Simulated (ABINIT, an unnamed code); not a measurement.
Sr2H6Os (Fm-3m), treated twice.

```cif
data_structure
_symmetry_space_group_name_H-M 'P 1'
_symmetry_Int_Tables_number 1
_cell_length_a 5.3914
_cell_length_b 5.3914
_cell_length_c 5.3914
_cell_angle_alpha 60.000
_cell_angle_beta 60.000
_cell_angle_gamma 60.000
_cell_volume 110.81
loop_
_atom_site_label
_atom_site_type_symbol
_atom_site_fract_x
_atom_site_fract_y
_atom_site_fract_z
_atom_site_occupancy
Sr1 Sr 0.75000 0.75000 0.75000 1
Sr2 Sr 0.25000 0.25000 0.25000 1
H3 H 0.77385 0.77385 0.22615 1
H4 H 0.22615 0.77385 0.22615 1
H5 H 0.77385 0.22615 0.22615 1
H6 H 0.22615 0.22615 0.77385 1
H7 H 0.77385 0.22615 0.77385 1
H8 H 0.22615 0.77385 0.77385 1
Os9 Os 0.00000 0.00000 0.00000 1
```

The cell and positions are those that the Materials Project relaxed with its own functionals (PBE, PBE+U or r2SCAN), kept fixed. Spin-orbit coupling is left out unless a run names it.

The first (ABINIT, G0W0 on PBEsol, norm-conserving files, 2×2×2 mesh, 94 bands, screening to 114.3 eV, Godby-Needs plasmon pole) moved the gap on the mesh from 2.32 eV to 3.46 eV.

Question: What gap does the second give (unnamed code, G0W0 on PBEsol, norm-conserving files, 2×2×2 mesh, 94 bands, screening to 114.29 eV, Godby-Needs plasmon pole)?

3.57 eV, that is +0.11 eV from the first. The unnamed code solves the quasiparticle equation, where the first program linearises it; linearised, the unnamed code gives 3.579 eV. The starting gaps are 2.319 eV and 2.337 eV, so the corrections differ by +0.089 eV. No run here separates the causes.

In the G0W0 run levels were corrected at 2 k points alone, so a gap called «on the mesh» is the least over those, and an edge elsewhere would be missed.

The 2×2×2 mesh is coarse for this cell (its supercell is 11 Å along the shortest edge). The RPA ε∞ on it, from the PBEsol start, is 4.35; such meshes misread the long-range screening, most where the gap is narrow.

Wall times in the study that this comes from, which may hold more runs than are used here (PBEsol, Sr2H6Os, 9 atoms), on shared hosts:

| program | run | k-mesh | cutoff | bands | empty bands | screening cutoff | frequencies | hardware | wall time |
| --- | --- | --- | --- | --- | --- | --- | --- | --- | --- |
| unnamed code | G0W0 | 2×2×2 | 898 eV | – | 73 | 114.3 eV | plasmon pole | 4 threads of Arm Neoverse V2 | 3.1 s |

Each time is that of one step. Some steps read the files of earlier runs, which need not all be listed here.

[Paths, hosts, dates, memory and timing lines, banners, echoed tables and standing remarks are left out of the program output.]

[Logs are printed without paths, hosts, clocks, repeated set-up lines and the standing remarks that a program may print on its own settings, such as how far it seeks lower states.]

[Runs of the session that timed out or met a known fault of the program may be left out.]

[Hosts, paths, dates, database ids (printed as entryN), source tags and the programs' standing remarks are cut or masked in the printed files.]

[G0W0 gaps are taken among the corrected bands and points alone; a level outside them can change the order at an edge.]

[Where the unnamed code stands beside ABINIT at settings called matched, ABINIT's density can come from a denser mesh and the files from another edition; pairs whose starting gaps differed by over 0.03 eV were left out, so agreement reads better than it is.]
